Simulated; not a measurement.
## V_N-Pt_Al in AlN (P6_3mc), charge +2

Wanted: the geometry of V_N-Pt_Al at charge +2 in AlN (P6_3mc), and the states that it brings. We take a cell of 72 host atoms with 1 site emptied and Pt put on another atom's site.

Main program and level: unnamed code; plane-wave PAW DFT, r2SCAN; relaxation and single points of a defect supercell at fixed charge in a uniform background.

### 1. Set-up

The cell holds 71 atoms: 35 Al, 35 N and 1 Pt. Its edges and angles: a = 9.320 Å, b = 9.320 Å, c = 9.956 Å, α = 90.0°, β = 90.0°, γ = 120.0°. It derives from AlN (space group P6_3mc). Nearest the centre at fractional (0.667, 0.500, 0.470): Pt57 at 0.94 Å, Al33 at 2.37 Å, N63 at 2.37 Å, Al26 at 2.39 Å, N66 at 2.39 Å, N58 at 2.39 Å, Al34 at 2.39 Å, N59 at 2.92 Å. The cell carries charge +2.

Coordinates:

```xyz
71
Lattice="9.3196 0.0000 0.0000 -4.6598 8.0710 0.0000 0.0000 0.0000 9.9565" Properties=species:S:1:pos:R:3 pbc="T T T"
Al    1.5533    0.8968    2.4852
Al    0.0000    1.7936    4.9743
N     1.5533    0.8968    4.3848
N     0.0000    1.7936    1.8957
Al    1.5533    0.8968    7.4634
Al    0.0000    1.7936    9.9525
N     1.5533    0.8968    9.3631
N     0.0000    1.7936    6.8739
Al    0.0000    3.5871    2.4852
Al   -1.5533    4.4839    4.9743
N     0.0000    3.5871    4.3848
N    -1.5533    4.4839    1.8957
Al    0.0000    3.5871    7.4634
Al   -1.5533    4.4839    9.9525
N     0.0000    3.5871    9.3631
N    -1.5533    4.4839    6.8739
Al   -1.5533    6.2774    2.4852
Al   -3.1065    7.1742    4.9743
N    -1.5533    6.2774    4.3848
N    -3.1065    7.1742    1.8957
Al   -1.5533    6.2774    7.4634
Al   -3.1065    7.1742    9.9525
N    -1.5533    6.2774    9.3631
N    -3.1065    7.1742    6.8739
Al    4.6598    0.8968    2.4852
Al    3.1065    1.7936    4.9743
N     4.6598    0.8968    4.3848
N     3.1065    1.7936    1.8957
Al    4.6598    0.8968    7.4634
Al    3.1065    1.7936    9.9525
N     4.6598    0.8968    9.3631
N     3.1065    1.7936    6.8739
Al    3.1065    3.5871    2.4852
Al    1.5533    4.4839    4.9743
N     1.5533    4.4839    1.8957
Al    3.1065    3.5871    7.4634
Al    1.5533    4.4839    9.9525
N     3.1065    3.5871    9.3631
N     1.5533    4.4839    6.8739
Al    1.5533    6.2774    2.4852
Al    0.0000    7.1742    4.9743
N     1.5533    6.2774    4.3848
N     0.0000    7.1742    1.8957
Al    1.5533    6.2774    7.4634
Al    0.0000    7.1742    9.9525
N     1.5533    6.2774    9.3631
N     0.0000    7.1742    6.8739
Al    7.7663    0.8968    2.4852
Al    6.2130    1.7936    4.9743
N     7.7663    0.8968    4.3848
N     6.2130    1.7936    1.8957
Al    7.7663    0.8968    7.4634
Al    6.2130    1.7936    9.9525
N     7.7663    0.8968    9.3631
N     6.2130    1.7936    6.8739
Al    6.2130    3.5871    2.4852
Pt    4.6598    4.4839    4.9743
N     6.2130    3.5871    4.3848
N     4.6598    4.4839    1.8957
Al    6.2130    3.5871    7.4634
Al    4.6598    4.4839    9.9525
N     6.2130    3.5871    9.3631
N     4.6598    4.4839    6.8739
Al    4.6598    6.2774    2.4852
Al    3.1065    7.1742    4.9743
N     4.6598    6.2774    4.3848
N     3.1065    7.1742    1.8957
Al    4.6598    6.2774    7.4634
Al    3.1065    7.1742    9.9525
N     4.6598    6.2774    9.3631
N     3.1065    7.1742    6.8739
```

Screening for the image-charge correction: ε∞ = (4.49, 4.49, 4.72), ε0 = (8.15, 8.15, 9.65), computed on the host (DFPT, PBEsol, on the r2SCAN cell), and a cell off the functional's own equilibrium shifts the ionic part.

The cell's shortest repeat is 9.3 Å.

### 2. Relaxing the atoms, r2SCAN

Random displacements of about 0.05 Å break the site symmetry at the start, so that the relaxation can reach a distorted minimum if there is one. Forces are taken at one point at (¼, ¼, ¼). The cell holds 2 electrons fewer than the neutral one, with a uniform background that keeps it neutral on the whole.

Contents of qp2.relax/input.yaml:

```yaml
crystal:
  lattice:
    - [9.31956554, 9.0e-08, 0.0]
    - [-4.65978284, 8.07098046, 0.0]
    - [0.0, 0.0, 9.95647772]
  atoms:
    - { symbol: Al, position: [0.22222222, 0.11111111, 0.24960167] }
    - { symbol: Al, position: [0.11111111, 0.22222222, 0.49960167] }
    - { symbol: "N", position: [0.22222222, 0.11111111, 0.44039833] }
    - { symbol: "N", position: [0.11111111, 0.22222222, 0.19039833] }
    - { symbol: Al, position: [0.22222222, 0.11111111, 0.74960167] }
    - { symbol: Al, position: [0.11111111, 0.22222222, 0.99960167] }
    - { symbol: "N", position: [0.22222222, 0.11111111, 0.94039833] }
    - { symbol: "N", position: [0.11111111, 0.22222222, 0.69039833] }
    - { symbol: Al, position: [0.22222222, 0.44444444, 0.24960167] }
    - { symbol: Al, position: [0.11111111, 0.55555556, 0.49960167] }
    - { symbol: "N", position: [0.22222222, 0.44444444, 0.44039833] }
    - { symbol: "N", position: [0.11111111, 0.55555556, 0.19039833] }
    - { symbol: Al, position: [0.22222222, 0.44444444, 0.74960167] }
    - { symbol: Al, position: [0.11111111, 0.55555556, 0.99960167] }
    - { symbol: "N", position: [0.22222222, 0.44444444, 0.94039833] }
    - { symbol: "N", position: [0.11111111, 0.55555556, 0.69039833] }
    - { symbol: Al, position: [0.22222222, 0.77777778, 0.24960167] }
    - { symbol: Al, position: [0.11111111, 0.88888889, 0.49960167] }
    - { symbol: "N", position: [0.22222222, 0.77777778, 0.44039833] }
    - { symbol: "N", position: [0.11111111, 0.88888889, 0.19039833] }
    - { symbol: Al, position: [0.22222222, 0.77777778, 0.74960167] }
    - { symbol: Al, position: [0.11111111, 0.88888889, 0.99960167] }
    - { symbol: "N", position: [0.22222222, 0.77777778, 0.94039833] }
    - { symbol: "N", position: [0.11111111, 0.88888889, 0.69039833] }
    - { symbol: Al, position: [0.55555556, 0.11111111, 0.24960167] }
    - { symbol: Al, position: [0.44444444, 0.22222222, 0.49960167] }
    - { symbol: "N", position: [0.55555556, 0.11111111, 0.44039833] }
    - { symbol: "N", position: [0.44444444, 0.22222222, 0.19039833] }
    - { symbol: Al, position: [0.55555556, 0.11111111, 0.74960167] }
    - { symbol: Al, position: [0.44444444, 0.22222222, 0.99960167] }
    - { symbol: "N", position: [0.55555556, 0.11111111, 0.94039833] }
    - { symbol: "N", position: [0.44444444, 0.22222222, 0.69039833] }
    - { symbol: Al, position: [0.55555556, 0.44444444, 0.24960167] }
    - { symbol: Al, position: [0.44444444, 0.55555556, 0.49960167] }
    - { symbol: "N", position: [0.44444444, 0.55555556, 0.19039833] }
    - { symbol: Al, position: [0.55555556, 0.44444444, 0.74960167] }
    - { symbol: Al, position: [0.44444444, 0.55555556, 0.99960167] }
    - { symbol: "N", position: [0.55555556, 0.44444444, 0.94039833] }
    - { symbol: "N", position: [0.44444444, 0.55555556, 0.69039833] }
    - { symbol: Al, position: [0.55555556, 0.77777778, 0.24960167] }
    - { symbol: Al, position: [0.44444444, 0.88888889, 0.49960167] }
    - { symbol: "N", position: [0.55555556, 0.77777778, 0.44039833] }
    - { symbol: "N", position: [0.44444444, 0.88888889, 0.19039833] }
    - { symbol: Al, position: [0.55555556, 0.77777778, 0.74960167] }
    - { symbol: Al, position: [0.44444444, 0.88888889, 0.99960167] }
    - { symbol: "N", position: [0.55555556, 0.77777778, 0.94039833] }
    - { symbol: "N", position: [0.44444444, 0.88888889, 0.69039833] }
    - { symbol: Al, position: [0.88888889, 0.11111111, 0.24960167] }
    - { symbol: Al, position: [0.77777778, 0.22222222, 0.49960167] }
    - { symbol: "N", position: [0.88888889, 0.11111111, 0.44039833] }
    - { symbol: "N", position: [0.77777778, 0.22222222, 0.19039833] }
    - { symbol: Al, position: [0.88888889, 0.11111111, 0.74960167] }
    - { symbol: Al, position: [0.77777778, 0.22222222, 0.99960167] }
    - { symbol: "N", position: [0.88888889, 0.11111111, 0.94039833] }
    - { symbol: "N", position: [0.77777778, 0.22222222, 0.69039833] }
    - { symbol: Al, position: [0.88888889, 0.44444444, 0.24960167] }
    - { symbol: Pt, position: [0.77777778, 0.55555556, 0.49960167] }
    - { symbol: "N", position: [0.88888889, 0.44444444, 0.44039833] }
    - { symbol: "N", position: [0.77777778, 0.55555556, 0.19039833] }
    - { symbol: Al, position: [0.88888889, 0.44444444, 0.74960167] }
    - { symbol: Al, position: [0.77777778, 0.55555556, 0.99960167] }
    - { symbol: "N", position: [0.88888889, 0.44444444, 0.94039833] }
    - { symbol: "N", position: [0.77777778, 0.55555556, 0.69039833] }
    - { symbol: Al, position: [0.88888889, 0.77777778, 0.24960167] }
    - { symbol: Al, position: [0.77777778, 0.88888889, 0.49960167] }
    - { symbol: "N", position: [0.88888889, 0.77777778, 0.44039833] }
    - { symbol: "N", position: [0.77777778, 0.88888889, 0.19039833] }
    - { symbol: Al, position: [0.88888889, 0.77777778, 0.74960167] }
    - { symbol: Al, position: [0.77777778, 0.88888889, 0.99960167] }
    - { symbol: "N", position: [0.88888889, 0.77777778, 0.94039833] }
    - { symbol: "N", position: [0.77777778, 0.88888889, 0.69039833] }
  host:
    repeats: [3, 3, 2]
    atoms:
      - { symbol: Al, position: [0.66666667, 0.33333333, 0.49920333] }
      - { symbol: Al, position: [0.33333333, 0.66666667, 0.99920333] }
      - { symbol: "N", position: [0.66666667, 0.33333333, 0.88079667] }
      - { symbol: "N", position: [0.33333333, 0.66666667, 0.38079667] }
total_charge: 2
basis:
  ecutwfc: 500
  xc_grid: 2
hamiltonian:
  xc: r2scan
  pseudopotentials: { kind: paw, paw: { folder: soft_1 } }
kpoints:
  mp_grid: { grid: [1, 1, 1], shift: [0.25, 0.25, 0.25] }
scf:
  occupations: { method: fixed }
  max_iter: 60
output:
  forces: true
  charged_corrections:
    epsilon: [4.49, 4.49, 4.72]
    static_epsilon: [8.15, 8.15, 9.65]
    defect_position: [0.666667, 0.5, 0.47]
relax:
  f_tol: 0.02
  max_steps: 80
  random_displacement: { amplitude: 0.05, seed: 6484 }
checkpoint:
  write: "../qp2.relax.run"
  compress: false
  write_wavefunctions: true
  write_every: 100000
```

Launch:

```console
> dft run input.yaml --threads 4 --pin off --max-ram 15073MiB --backend cpu --events-out ev --progress --plain --runs-dir out
```

Numbers of over 12 decimals in the logs are rounded to 6 here.

The log of the run:

```text
[... repeated set-up lines and file paths are left out, and long positions are rounded to six places ...]
Engine: dft, aarch64-unknown-linux-gnu
Pseudopotentials: kind: paw
Pseudopotential: Al, paw, valence charge 3, recommended cutoff 500 eV (meta_gga), soft_1/Al.paw
Pseudopotential: N, paw, valence charge 5, recommended cutoff 500 eV (meta_gga), soft_1/N.paw
Pseudopotential: Pt, paw, valence charge 18, recommended cutoff 500 eV (meta_gga), soft_1/Pt.paw
Functional definition: r2SCAN
  parameter k0 = 0.174
  parameter k1 = 0.065
  parameter a1 = 4.9479
  exchange = r2scan_x(k0 = k0, k1 = k1, a1 = a1)
  correlation = r2scan_c
Crystal: 71 atoms, lattice volume = 748.907 Å³
Basis set: ecut = 500 eV, 18913 PW (Γ), exchange–correlation on 144×144×150 points (8 copies of the dense FFT grid, shifted against one another)
Bands: 219, of which v1, the nominal top of the filled ones, is band 148 counted from 1 (147 counted from 0)
Symmetry: 1 space group operations
k-points: 1
Non-local potential: Al, projectors of the file, l = 0: 2, l = 1: 2, l = 2: 1
Non-local potential: N, projectors of the file, l = 0: 2, l = 1: 2, l = 2: 1
Non-local potential: Pt, projectors of the file, l = 0: 3, l = 1: 2, l = 2: 2, l = 3: 1
PAW form: soft (Blöchl's): semilocal exchange-correlation on the pseudo side does not see the compensation charge
PAW frozen core: Al, regenerated for the run's functional (the file was generated under x = pbe(κ = 0.804, μ = 0.219515), c = pbe(β = 0.066725))
PAW frozen core: N, regenerated for the run's functional (the file was generated under x = pbe(κ = 0.804, μ = 0.219515), c = pbe(β = 0.066725))
PAW frozen core: Pt, regenerated for the run's functional (the file was generated under x = pbe(κ = 0.804, μ = 0.219515), c = pbe(β = 0.066725))
PAW one-centre angular grid: Al, 302 points (default); XC on 160 Gauss nodes
PAW one-centre angular grid: N, 302 points (default); XC on 160 Gauss nodes
PAW one-centre angular grid: Pt, 590 points (default); XC on 160 Gauss nodes
Initial density: superposition of atomic densities (chi_scale 0.1, normalization cell, long waves kept (reshape's long-wave potential 0.22 eV rms))
Initial wavefunctions: pseudopotential atomic-orbital guess
Functional: x = r2scan, c = r2scan; τ floored in thin density (d = 2e-4 eV/Å³)
SCF iter   1: F=—  HF=-45085.221377 eV  |F-HF|=—  |Δ(HF+E_count)|=         —  Δρ=1.41e-1  dr2=1.85e2  dr2_τ=2.01e1  ethr=3.10e-3  ⟨swp⟩=5.0  Hψ=677  notcnv=0  defer=69
preconditioner: auto → Resta (q_TF=auto, 2.337 Å⁻¹)  ε∞=3.4  [insulator: Δε(μ)=0.217 eV  Ē_g=14.952 eV  n_scr=162 (ndim 8)  ℏωp=23.0 eV  f_vac=0.000  ε∞_Penn≈3.4]
SCF iter   2: F=—  HF=-45040.099202 eV  |F-HF|=—  |Δ(HF+E_count)|=    4.51e1  Δρ=5.03e-2  dr2=1.48e1  dr2_τ=5.10e0  ethr=3.10e-3  ⟨swp⟩=4.0  Hψ=525  notcnv=0  defer=69
SCF iter   3: F=—  HF=-45043.978868 eV  |F-HF|=—  |Δ(HF+E_count)|=    3.88e0  Δρ=3.18e-2  dr2=8.58e0  dr2_τ=9.18e-1  ethr=3.10e-3  ⟨swp⟩=3.0  Hψ=378  notcnv=0  defer=69
SCF iter   4: F=—  HF=-45043.840865 eV  |F-HF|=—  |Δ(HF+E_count)|=   1.38e-1  Δρ=1.99e-2  dr2=4.05e0  dr2_τ=4.41e-1  ethr=2.90e-3  ⟨swp⟩=3.0  Hψ=377  notcnv=0  defer=69
SCF iter   5: F=—  HF=-45043.642947 eV  |F-HF|=—  |Δ(HF+E_count)|=   1.98e-1  Δρ=8.13e-3  dr2=6.14e-1  dr2_τ=6.65e-2  ethr=1.37e-3  ⟨swp⟩=2.0  Hψ=229  notcnv=0  defer=69
SCF iter   6: F=—  HF=-45043.589967 eV  |F-HF|=—  |Δ(HF+E_count)|=   5.30e-2  Δρ=2.65e-3  dr2=4.32e-2  dr2_τ=2.12e-3  ethr=2.08e-4  ⟨swp⟩=2.0  Hψ=263  notcnv=0  defer=69
SCF iter   7: F=—  HF=-45043.591527 eV  |F-HF|=—  |Δ(HF+E_count)|=   1.56e-3  Δρ=8.69e-4  dr2=6.59e-3  dr2_τ=9.99e-4  ethr=1.46e-5  ⟨swp⟩=2.0  Hψ=303  notcnv=0  defer=69
SCF iter   8: F=—  HF=-45043.590817 eV  |F-HF|=—  |Δ(HF+E_count)|=   7.10e-4  Δρ=3.46e-4  dr2=6.59e-4  dr2_τ=8.22e-5  ethr=2.22e-6  ⟨swp⟩=2.0  Hψ=364  notcnv=0  defer=69
SCF iter   9: F=—  HF=-45043.590841 eV  |F-HF|=—  |Δ(HF+E_count)|=   2.38e-5  Δρ=1.90e-4  dr2=2.37e-4  dr2_τ=2.05e-5  ethr=2.23e-7  ⟨swp⟩=2.0  Hψ=297  notcnv=0  defer=69
SCF iter  10: F=—  HF=-45043.590825 eV  |F-HF|=—  |Δ(HF+E_count)|=   1.62e-5  Δρ=4.83e-5  dr2=2.15e-5  dr2_τ=2.06e-6  ethr=8.01e-8  ⟨swp⟩=2.0  Hψ=297  notcnv=0  defer=69
SCF iter  11: F=-45043.590823 eV  HF=-45043.590824 eV  |F-HF|=5.23e-7  |Δ(HF+E_count)|=   1.11e-6  Δρ=1.32e-5  dr2=1.20e-6  dr2_τ=2.12e-7  ethr=3.38e-9  ⟨swp⟩=4.0  Hψ=627  notcnv=0
SCF 1 converged in 11 iterations: F = -45043.590823 eV  dr2 = 1.20e-6
  greatest PAW one-centre occupation: 1.000 electrons in one spin orbital (limit 2), on the Pt atom at site 56 (counted from 0), in its partial waves of l = 0
relax step   1: F+E_penalty+E_count = -45043.59082344 eV  Δ(F+E_penalty+E_count) = +0.000e0 eV  max|allowed force component| = 4.254e0 eV/Å  Δτ_max = 0.0000 Å  (11 SCF iters, dr2 threshold 1.00e-5 eV, accepted)
[...]
relax step   2: F+E_penalty+E_count = -45045.76210103 eV  Δ(F+E_penalty+E_count) = -2.171e0 eV  max|allowed force component| = 2.037e0 eV/Å  Δτ_max = 0.1006 Å  (8 SCF iters, dr2 threshold 1.00e-4 eV, accepted)
relax step   3: F+E_penalty+E_count = -45046.68580272 eV  Δ(F+E_penalty+E_count) = -9.237e-1 eV  max|allowed force component| = 6.324e-1 eV/Å  Δτ_max = 0.2000 Å  (7 SCF iters, dr2 threshold 1.00e-4 eV, accepted)
relax step   4: F+E_penalty+E_count = -45046.67236190 eV  Δ(F+E_penalty+E_count) = +1.344e-2 eV  max|allowed force component| = 9.417e-1 eV/Å  Δτ_max = 0.2000 Å  (7 SCF iters, dr2 threshold 3.86e-5 eV, rejected (line search))
relax step   5: F+E_penalty+E_count = -45046.89703401 eV  Δ(F+E_penalty+E_count) = -2.112e-1 eV  max|allowed force component| = 1.754e-1 eV/Å  Δτ_max = 0.0955 Å  (10 SCF iters, accepted)
relax step   6: F+E_penalty+E_count = -45046.90558058 eV  Δ(F+E_penalty+E_count) = -8.547e-3 eV  max|allowed force component| = 8.801e-2 eV/Å  Δτ_max = 0.0466 Å  (7 SCF iters, dr2 threshold 2.37e-6 eV, accepted)
relax step   7: F+E_penalty+E_count = -45046.90808170 eV  Δ(F+E_penalty+E_count) = -2.501e-3 eV  max|allowed force component| = 4.378e-2 eV/Å  Δτ_max = 0.0125 Å  (7 SCF iters, dr2 threshold 5.96e-7 eV, accepted)
relax step   8: F+E_penalty+E_count = -45046.90412933 eV  Δ(F+E_penalty+E_count) = +3.952e-3 eV  max|allowed force component| = 2.316e-1 eV/Å  Δτ_max = 0.0400 Å  (8 SCF iters, dr2 threshold 4.74e-7 eV, rejected (line search))
relax step   9: F+E_penalty+E_count = -45046.90952694 eV  Δ(F+E_penalty+E_count) = -1.445e-3 eV  max|allowed force component| = 3.243e-2 eV/Å  Δτ_max = 0.0176 Å  (8 SCF iters, accepted)
[...]
relax step  10: F+E_penalty+E_count = -45046.90971615 eV  Δ(F+E_penalty+E_count) = -1.892e-4 eV  max|allowed force component| = 1.772e-2 eV/Å  Δτ_max = 0.0047 Å  (7 SCF iters, accepted)
NSCF: frozen V_eff on 1 k-points
the band table was solved once a step of the walk had ended and its energy, with any forces and stress, was formed, with the checks that follow a solve (1181 applications of the Hamiltonian). They found nothing against the state; [...]
iter 1 solved again at ethr=4.24e-12 eV; its pass at ethr=3.10e-3 eV (dr2=1.26e-8 eV) is discarded
SCF iter   1: F=—  HF=-45046.909716 eV  |F-HF|=—  |Δ(HF+E_count)|=         —  Δρ=1.56e-6  dr2=1.25e-8  dr2_τ=1.84e-9  ethr=4.24e-12  ⟨swp⟩=1.0  Hψ=608  notcnv=0
SCF iter   2: F=-45046.909716 eV  HF=-45046.909716 eV  |F-HF|=4.20e-9  |Δ(HF+E_count)|=   6.21e-9  Δρ=9.08e-7  dr2=4.37e-9  dr2_τ=2.61e-10  ethr=4.21e-12  ⟨swp⟩=3.0  Hψ=373  notcnv=0
SCF 11 converged in 2 iterations: F = -45046.909716 eV  dr2 = 4.37e-9
NSCF: frozen V_eff on 1 k-points
the band table was solved once a step of the walk had ended and its energy, with any forces and stress, was formed, with the checks that follow a solve (756 applications of the Hamiltonian). They found nothing against the state; [...]
SCF converged after 2 iterations
Free energy (F): -45046.909716 eV
Harris-Foulkes:  -45046.909716 eV  (|F-HF|=4.20e-9)
Internal energy: -45046.909716 eV  (E = F + TS)
E sigma→0 (E₀):  -45046.909716 eV
Fermi energy:    8.191798 eV
--- Per-component energies (eV) ---
  E_band       = 26.446902
  E_kinetic    = 6082.433047
  E_local      = -10629.980639  (includes V_loc(G=0)·N_el)
  E_nonlocal   = 1729.908326
  E_hartree    = 4094.034349
  E_xc         = -3567.819436
  E_vxc        = -4394.105785  (∫ρ·V_xc dr)
  E_paw        = -30680.893913  (= ΣΔE_a)
  E_vpaw       = -1188.412186  (= ΣTr[D̂ρ^β])
  E_aug_tail   = 0.001038  (compensation charges beyond the density's cutoff)
  E_vtau       = 238.534777  (kinetic-family band-sum trace: ∫τ·v_τ [+ j·A + Jᵃ·Aᵃ] dr)
  E_ewald      = -12071.222320
  E_core_change = -3.370168  (= ΣΔE_core)
  E_smearing   = -0.000000  (= −TS)
  E_closure    = 0.000000  (closes the sum)
  E_deformation_potential = 34.690910  (in the stress; not in F)
  Σ components = -45046.909716   (vs F -45046.909716, Δ=0.00e0)
--- Forces (eV/Å), atoms counted from 1 ---
  atom   1  Al     0.00129307     0.00085732    -0.00019173
  atom   2  Al     0.00081723    -0.00056209    -0.00079623
  [... 23 atoms left out ...]
  atom  26  Al     0.00013662     0.00615467    -0.00194656
  [... 6 atoms left out ...]
  atom  33  Al    -0.00619396     0.00027849     0.00072600
  atom  34  Al     0.00726857    -0.00622791    -0.00307970
  [... 1 atom left out ...]
  atom  36  Al     0.00129358    -0.00014155    -0.00245245
  [... 20 atoms left out ...]
  atom  57  Pt     0.00413410     0.00349156     0.01794820
  atom  58  N     -0.00128020    -0.00066338     0.00176166
  atom  59  N     -0.00062481    -0.00278997    -0.00585086
  [... 3 atoms left out ...]
  atom  63  N     -0.00267599    -0.00213402    -0.00952874
  atom  64  Al     0.00103185     0.00237887     0.00228344
  [... 1 atom left out ...]
  atom  66  N     -0.00636743     0.00394085    -0.00197624
  [... 5 atoms left out ...]
  max |Σ_I F_I| component: 1.45e-2 eV/Å
--- Charged-cell corrections in eV (Makov–Payne, q = +2.000 e, ε = [8.150, 8.150, 9.650]) ---
  F (periodic)     = -45046.909716  (uncorrected; the corrections below are reported, never added to it)
  E_corr1          = +1.051110  (monopole, q²α_M/2ε̄L, of the cell on which ε is isotropic)
  F Makov-Payne    = -45045.858606  (F + E_corr1; no measured alignment; for a localised charge, not one spread in a band: unchecked)
  no potential alignment in this run, which stands beside a crystal: run the host's input off dft write-host-input, and read the two finished runs by dft place-levels (neither reads a slab, a wire or a sheet, whose cell leaves a vacuum)
--- Band table (eV) ---
  k-point 0: bands = ["-92.7430", "-46.4718", "-46.2625", "-46.0480", [... 211 left out ...] "17.9724", "18.0028", "18.0332", "18.0943"]
--- Relaxed structure (10 steps of the walk, 8 accepted, 0 SCFs on fresh bases) ---
  F+E_penalty+E_count = -45046.90971615 eV   max|allowed force component| = 1.772e-2 eV/Å
  atoms:
    - { symbol: Al, position: [0.222222, 0.110808, 0.250139] }
    - { symbol: Al, position: [0.112857, 0.222715, 0.501440] }
    [... 23 atoms left out ...]
    - { symbol: Al, position: [0.439138, 0.199447, 0.509106] }
    [... 6 atoms left out ...]
    - { symbol: Al, position: [0.556202, 0.444531, 0.220864] }
    - { symbol: Al, position: [0.449496, 0.571291, 0.507199] }
    [... 1 atom left out ...]
    - { symbol: Al, position: [0.555489, 0.443716, 0.750769] }
    [... 20 atoms left out ...]
    - { symbol: Pt, position: [0.755304, 0.542793, 0.472337] }
    - { symbol: N, position: [0.894474, 0.426247, 0.439615] }
    - { symbol: N, position: [0.782673, 0.556535, 0.204545] }
    [... 3 atoms left out ...]
    - { symbol: N, position: [0.776027, 0.552768, 0.682316] }
    - { symbol: Al, position: [0.890998, 0.786411, 0.248916] }
    [... 1 atom left out ...]
    - { symbol: N, position: [0.886811, 0.795765, 0.438332] }
    [... 5 atoms left out ...]
```

Wall time 2.1 min (4 threads of Arm Neoverse V2, shared host); peak memory 1.7 GiB.

[end of part 1 of 2]

[Logs are printed without paths, hosts, clocks, repeated set-up lines and the standing remarks that a program may print on its own settings, such as how far it seeks lower states.]

[Hosts, paths, dates, database ids (printed as entryN), source tags and the programs' standing remarks are cut or masked in the printed files.]

[A defect's name tells the site on which it was built; relaxed atoms can leave that site.]

[For some hosts the program warned that the k-mesh of the response run may be too coarse for force constants and the static dielectric constant; such warnings are not shown here.]
